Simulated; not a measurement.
# Cost against accuracy in the optics of CrTe2 (model structure), part 2 of 2

How far do the settings move the optical read-outs of CrTe2 (model structure)? The structure is a model built here, which may or may not match a known phase.

DFT, PBE, plane-wave PAW, default files, scalar-relativistic, independent-particle optical response without local fields.

So far. Step 4 (Spin-orbit coupling): The strongest peak, at 6.85 eV before, now lies at 2.06 eV (another peak of like height takes the lead), at 5.6 times the base run's time.

## (6) Sum at the mesh points, 19×19×1

Without k·p interpolation the sum runs over the mesh points alone, as most programs do it; it is cheaper and noisier.

The input, input.yaml:

```yaml
crystal:
  lattice:
    - [3.7023979136, 0.0, 0.0]
    - [-1.8511989568, 3.2063706481, 0.0]
    - [0.0, 0.0, 18.31]
  atoms:
    - { symbol: Te, position: [0.0, 0.0, 0.5903059216] }
    - { symbol: Te, position: [0.6666666667, 0.3333333333, 0.4096940784] }
    - { symbol: Cr, position: [0.3333333333, 0.6666666667, 0.5], spin: 3.0 }
magnetization:
  spin_polarized: true
kpoints:
  mp_grid: { grid: [11, 11, 1] }
scf:
  occupations: { method: fermi_dirac, width: 0.05 }
hamiltonian:
  xc: pbe
  pseudopotentials: { kind: paw }
output:
  optics:
    e_range: [0, 10]
    de: 0.05
    sigma: 0.05
    drude_damping: 0.1
    nscf_kmesh: { grid: [19, 19, 1] }
    kdotp_interpolation: "off"
    bands: { spectra_wanted_up_to: 10 }
```

Launch:

```
$ dft run input.yaml --threads 4 --pin off --max-ram 8192MiB --backend cpu --events-out ev --progress --plain --runs-dir out
```

Numbers of over 12 decimals in the logs are rounded to 6 here.

Output:

```text
[...]
Crystal: 3 atoms, lattice volume = 217.363 Å³
Basis set: ecut = 420 eV, 4237 PW (Γ)
Bands: 30, of which v1, the nominal top of the filled ones, is band 23 counted from 1 (22 counted from 0)
[...]
k-points: 16 of 121
[...]
SCF 1 converged in 12 iterations: F = -17338.145486 eV  dr2 = 1.91e-12
[...]
SCF converged after 12 iterations
Magnetization: 2.4306 μB (24.2153 up, 21.7847 down)
[...]
Free energy (F): -17338.145486 eV
[...]
Fermi energy:    0.320548 eV
[...]
(head of the table of spectra)
# intraband_term = drude
# n_periodic_directions = 2
[...]
# eps1_interband_at_0_completed(xx yy zz) = 13.247766 13.247766 4.329432
# k_sum = mesh_points (output.optics.kdotp_interpolation: off)
# f_sum_interband_n_eff(xx yy zz) = 19.229175 19.229175 19.943912
# f_sum_interband_n_eff_momentum_only(xx yy zz) = 12.994155 12.994155 13.391553
# fermi_ev = 0.312831
# fermi_mp_grid = 19 19 1
# fermi_mp_shift = 0 0 0
# occupation_method = fermi_dirac
# smearing_width_ev = 5e-2
# intraband_participation_number = 97.786153 of 361 mesh points
# intraband_mesh_spread = 1.490864
# drude_damping_ev = 1e-1
[...]
# drude_plasma_energy_ev(xx yy zz) = 1.817368 1.817368 0.000000
# intraband_mesh_error_estimate(xx yy zz lowest highest) = -0.261094 -0.261094 none -0.261094 -0.261094
# f_sum_intraband_n_eff(xx yy zz) = 0.520662 0.520662 0.000000
# f_sum_n_eff(xx yy zz) = 19.749838 19.749838 19.943912 of n_electrons = 46.000000
```

Elapsed: 17 s, on 4 threads of AMD EPYC 9R45, shared host; peak memory 1.5 GiB.

Read-outs, printed or worked out from the files:

* magnetization: 2.431 μB
* absolute magnetization: 3.386 μB
* bands summed: 54
* spectra valid up to: 15.25 eV
* electrons in the f-sum: 19.75

The sum runs over mesh points 0.10 Å⁻¹ apart with no interpolation, so peaks are partly noise of the mesh, and the Drude plasma energy, a sum over the Fermi surface, isn't converged.

The absorbance of the free sheet has structure finer than the step of the table below, so its rows give means over 0.25 eV, whole bins alone (the curve runs from 0.3 to 10 eV). Peaks (eV: height): base run 1.500: 13.3, 2.050: 14.5, 2.300: 15.5, 3.250: 13.5, 3.850: 13.5, 6.850: 16.1, 7.850: 14.5; sum at the mesh points, 19×19×1 2.050: 15.2, 2.350: 16.3, 3.100: 15.0, 6.800: 16.5, 7.850: 15.2, 8.250: 15.9, 8.550: 16.5.

The runs together. Absorbance of the free sheet against photon energy; means over each step:

```csv
photon energy (eV),base run (%),"sum at the mesh points, 19×19×1 (%)"
0.50,3.43,2.45
0.75,4.34,4.80
1.00,3.85,3.51
1.25,7.06,7.38
1.50,11.2,10.3
1.75,8.50,9.67
2.00,11.7,11.0
2.25,13.4,13.4
2.50,10.2,9.70
2.75,9.51,9.71
3.00,10.7,10.8
3.25,13.0,12.7
3.50,11.9,12.2
3.75,11.9,11.6
4.00,10.9,11.1
4.25,7.74,7.57
4.50,10.2,9.98
4.75,9.08,9.17
5.00,6.54,6.51
5.25,6.00,6.18
5.50,5.78,5.51
5.75,6.14,6.37
6.00,8.68,8.39
6.25,8.10,8.42
6.50,8.46,8.09
6.75,11.9,12.5
7.00,12.2,12.0
7.25,10.7,10.4
7.50,12.4,12.5
7.75,13.0,13.7
8.00,13.7,12.6
8.25,13.7,14.2
8.50,13.7,14.1
8.75,11.3,10.3
9.00,10.00,11.0
9.25,8.97,7.72
9.50,9.68,9.24
9.75,9.91,11.3
```

## (7) Functional PBEsol

Another local or semilocal functional on the same cell shows how much of the result is the choice of functional.

This step: DFT, PBEsol, plane-wave PAW, default files, scalar-relativistic, independent-particle optical response without local fields.

Edit input.yaml of step 6 so:

```diff
@@ -16,3 +16,3 @@
 hamiltonian:
-  xc: pbe
+  xc: pbesol
   pseudopotentials: { kind: paw }
@@ -24,4 +24,3 @@
     drude_damping: 0.1
-    nscf_kmesh: { grid: [19, 19, 1] }
-    kdotp_interpolation: "off"
+    nscf_kmesh: { grid: [21, 21, 1] }
     bands: { spectra_wanted_up_to: 10 }
```

Output:

```text
[...]
Crystal: 3 atoms, lattice volume = 217.363 Å³
Basis set: ecut = 420 eV, 4237 PW (Γ)
Bands: 30, of which v1, the nominal top of the filled ones, is band 23 counted from 1 (22 counted from 0)
[...]
k-points: 16 of 121
[...]
SCF 1 converged in 13 iterations: F = -17152.426671 eV  dr2 = 2.30e-13
[...]
SCF converged after 13 iterations
Magnetization: 2.4281 μB (24.2140 up, 21.7860 down)
[...]
Free energy (F): -17152.426671 eV
[...]
Fermi energy:    0.260037 eV
[...]
(head of the table of spectra)
# intraband_term = drude
# n_periodic_directions = 2
[...]
# eps1_interband_at_0_completed(xx yy zz) = 14.493371 14.493371 4.340908
# k_sum = mesh_cells
# eps2_relative_error = 0.0053
# drude_weight_relative_error = 0.0042
# eps1_interband_at_0_relative_error = 0.0182
# f_sum_interband_n_eff(xx yy zz) = 19.484869 19.484869 20.200895
# f_sum_interband_n_eff_momentum_only(xx yy zz) = 13.137026 13.137026 13.504176
# fermi_ev = 0.246822
# fermi_mp_grid = 21 21 1
# fermi_mp_shift = 0 0 0
# occupation_method = fermi_dirac
# smearing_width_ev = 5e-2
# drude_damping_ev = 1e-1
[...]
# drude_plasma_energy_ev(xx yy zz) = 2.087182 2.087182 0.000000
# f_sum_intraband_n_eff(xx yy zz) = 0.686738 0.686738 0.000000
# f_sum_n_eff(xx yy zz) = 20.171607 20.171607 20.200895 of n_electrons = 46.000000
```

Elapsed: 34 s, on 4 threads; peak memory 2.3 GiB.

Numbers from this step:

* magnetization: 2.428 μB
* absolute magnetization: 3.370 μB
* site moments: -0.1393, -0.1393, 2.665 μB
* strongest absorbance peak: 6.820 eV
* peak absorbance: 16.58 %
* bands summed: 55
* spectra valid up to: 15.51 eV
* program's estimate of the k-sum error in Im epsilon: 0.53 %
* electrons in the f-sum: 20.17

The absorbance of the free sheet has structure finer than the step of the table below, so its rows give means over 0.5 eV, whole bins alone (the curve runs from 0.3 to 10 eV). Peaks (eV: height): base run 1.50: 13.3, 2.05: 14.5, 2.30: 15.5, 3.25: 13.5, 3.85: 13.5, 6.85: 16.1, 7.85: 14.5; functional PBEsol 1.40: 14.6, 2.05: 15.9, 2.30: 15.8, 3.25: 13.8, 3.85: 13.6, 6.80: 16.3, 8.20: 14.1.

The runs together. The absorbance of the free sheet by photon energy; means over each step:

```
photon energy (eV)  base run (%)  functional PBEsol (%)
               1.0          4.37                   4.74
               1.5          10.1                   10.3
               2.0          10.8                   11.1
               2.5          11.1                   11.3
               3.0          10.9                   10.6
               3.5          12.1                   11.9
               4.0          10.3                   10.2
               4.5          9.33                   9.67
               5.0          7.04                   7.21
               5.5          5.82                   5.78
               6.0          8.11                   8.32
               6.5          8.58                   8.85
               7.0          12.4                   12.8
               7.5          11.9                   12.4
               8.0          13.7                   13.5
               8.5          13.3                   13.1
               9.0          10.0                   9.74
               9.5          9.52                   9.30
```

The strongest peak goes from 6.85 to 6.82 eV, at about the same cost.

## (8) Uniaxial strain, x -4.0 %

How does the response follow a deformation of the cell?

This step: DFT, PBE, plane-wave PAW, default files, scalar-relativistic, independent-particle optical response without local fields.

Edit input.yaml of step 7 so:

```diff
@@ -2,4 +2,4 @@
   lattice:
-    - [3.7023979136, 0.0, 0.0]
-    - [-1.8511989568, 3.2063706481, 0.0]
+    - [3.554301997, 0.0, 0.0]
+    - [-1.7771509985, 3.2063706481, 0.0]
     - [0.0, 0.0, 18.31]
@@ -16,3 +16,3 @@
 hamiltonian:
-  xc: pbesol
+  xc: pbe
   pseudopotentials: { kind: paw }
@@ -24,3 +24,3 @@
     drude_damping: 0.1
-    nscf_kmesh: { grid: [21, 21, 1] }
+    nscf_kmesh: { grid: [20, 20, 1] }
     bands: { spectra_wanted_up_to: 10 }
```

Output:

```text
[...]
Crystal: 3 atoms, lattice volume = 208.668 Å³
Basis set: ecut = 420 eV, 4051 PW (Γ)
Bands: 30, of which v1, the nominal top of the filled ones, is band 23 counted from 1 (22 counted from 0)
[...]
k-points: 36 of 121
[...]
SCF 1 converged in 13 iterations: F = -17338.105193 eV  dr2 = 1.68e-13
[...]
SCF converged after 13 iterations
Magnetization: 2.4566 μB (24.2283 up, 21.7717 down)
[...]
Free energy (F): -17338.105193 eV
[...]
Fermi energy:    0.663079 eV
[...]
(head of the table of spectra)
# intraband_term = drude
# n_periodic_directions = 2
[...]
# eps1_interband_at_0_completed(xx yy zz) = 14.201281 15.174727 4.360736
# k_sum = mesh_cells
# eps2_relative_error = 0.0014
# drude_weight_relative_error = 0.0032
# eps1_interband_at_0_relative_error = 0.0037
# f_sum_interband_n_eff(xx yy zz) = 19.361464 19.417360 20.147578
# f_sum_interband_n_eff_momentum_only(xx yy zz) = 12.954992 13.054061 13.452933
# fermi_ev = 0.649088
# fermi_mp_grid = 20 20 1
# fermi_mp_shift = 0 0 0
# occupation_method = fermi_dirac
# smearing_width_ev = 5e-2
# drude_damping_ev = 1e-1
[...]
# drude_plasma_energy_ev(xx yy zz) = 2.312552 2.140445 0.000000
# f_sum_intraband_n_eff(xx yy zz) = 0.809328 0.693346 0.000000
# f_sum_n_eff(xx yy zz) = 20.170793 20.110706 20.147578 of n_electrons = 46.000000
```

Elapsed: 75 s, on 4 threads; peak memory 4.5 GiB; 4.6 min of CPU time.

Numbers from this step:

- magnetization: 2.457 μB
- absolute magnetization: 3.250 μB
- site moments: -0.1160, -0.1160, 2.603 μB
- strongest absorbance peak: 2.437 eV
- peak absorbance: 17.39 %
- bands summed: 54
- spectra valid up to: 15.12 eV
- program's estimate of the k-sum error in Im epsilon: 0.14 %

The atoms keep their fractional positions in the strained cell; they aren't relaxed.

The strongest peak, at 6.85 eV before, now lies at 2.44 eV (another peak of like height takes the lead), at 2.7 times the base run's time.

## (9) What came out

```yaml
strongest_absorbance_peak: 6.85 eV
peak_absorbance: 16.1 %
```

**Reading.** In the base run the highest peak of the absorbance, the carriers’ rise at the lowest energies apart, is 16.1 % of normally incident light, at 6.85 eV (E ∥ x, up to 10 eV). The carriers' damping of 0.1 eV is typed, not computed; it shapes the response at the lowest energies. Spin-orbit coupling is left out of the base run although heavy atoms are present. The magnetic state comes from one start and need not be the lowest. In the base run the cell is 18.3 Å high, and the in-plane polarisability is (ε − 1) times that height over 4π; a run in another cell uses its own height. The Fermi-Dirac width of 0.05 eV acts as an electron temperature of 580 K in the carriers' term. Besides steps told in other documents, this task had 1 run with a known fault of program or setting; those not told in a step above aren't shown.

[Logs are printed without paths, hosts, clocks, repeated set-up lines and the standing remarks that a program may print on its own settings, such as how far it seeks lower states.]

[Hosts, paths, dates, database ids (printed as entryN), source tags and the programs' standing remarks are cut or masked in the printed files.]
